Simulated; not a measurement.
## Magnetic state of CaMn2As2 from several starts: cost of one run

LDA; plane-wave spin-polarised DFT, collinear, default PAW files, self-consistent single point. The cell holds 10 atoms.

This order needs a doubled cell of 10 atoms.

The input, input.yaml:

```yaml
crystal:
  lattice:
    - [4.0003377127, 0.0, 0.0]
    - [-4.0003377128, 6.9287881658, 0.0]
    - [-2.0001688564, 3.4643940829, 6.995535]
  atoms:
    - { symbol: Ca, position: [0.0, 0.0, 0.0] }
    - { symbol: Ca, position: [0.0, 0.5, 0.0] }
    - { symbol: Mn, position: [0.33333333, 0.025398835, 0.615869], spin: 3.5 }
    - { symbol: Mn, position: [0.33333333, 0.525398835, 0.615869], spin: -3.5 }
    - { symbol: Mn, position: [0.66666667, 0.974601165, 0.384131], spin: -3.5 }
    - { symbol: Mn, position: [0.66666667, 0.474601165, 0.384131], spin: 3.5 }
    - { symbol: As, position: [0.66666667, 0.802117165, 0.729099] }
    - { symbol: As, position: [0.66666667, 0.302117165, 0.729099] }
    - { symbol: As, position: [0.33333333, 0.197882835, 0.270901] }
    - { symbol: As, position: [0.33333333, 0.697882835, 0.270901] }
magnetization:
  spin_polarized: true
kpoints:
  mp_grid: { grid: [10, 10, 10] }
hamiltonian:
  xc: lda
scf:
  occupations: { method: fermi_dirac, width: 0.1 }
  lower_state_search: "off"
checkpoint:
  write: ground.run
  compress: false
  write_wavefunctions: false
  write_every: 100000
```

Command:

```
> dft run input.yaml --threads 4 --pin off --max-ram 8192MiB --backend cpu --events-out ev --progress --plain --runs-dir out
```

The cutoff in use is 420 eV. For reference, a run of the same kind (5 atoms, 72 k-points, 47 bands, 1,919 plane waves and two spins; 13 SCF cycles) took 11 s and 0.71 GiB on the same hardware.

Q: Estimate wall time and peak memory on 4 threads of Arm Neoverse V1, shared host.

A cutoff of 420 eV is a sphere of radius 10.5 Å⁻¹, so a cell of 194 Å³ holds about V·G³/6π² = 3,789 plane waves. Symmetry cuts the 10×10×10 mesh from 1000 to 282 points. The run has 282 k-points, 93 bands, 3,823 plane waves and two spins. Taking the work of a cycle as k-points × spins × bands × plane waves, that is 15 times the reference, or 2.8 min at the reference's 13 cycles. The run needed as many. One copy of the wavefunctions takes 3 GiB at 16 bytes a coefficient, against 0.19 GiB in the reference; grids, projectors and work arrays come on top. Measured: about 1.7 min, with a peak of 4.7 GiB. The run was quicker than this simple count says.

[Logs and program files are shortened in this print: banners, set-up blocks, solver, clock and traceback lines can be left out without a mark of their own.]

[Logs are printed without paths, hosts, clocks, repeated set-up lines and the standing remarks that a program may print on its own settings, such as how far it seeks lower states.]

[Hosts, paths, dates, database ids (printed as entryN), source tags and the programs' standing remarks are cut or masked in the printed files.]

[Where a cell is said to come from a database of computed structures, the database is the Materials Project.]
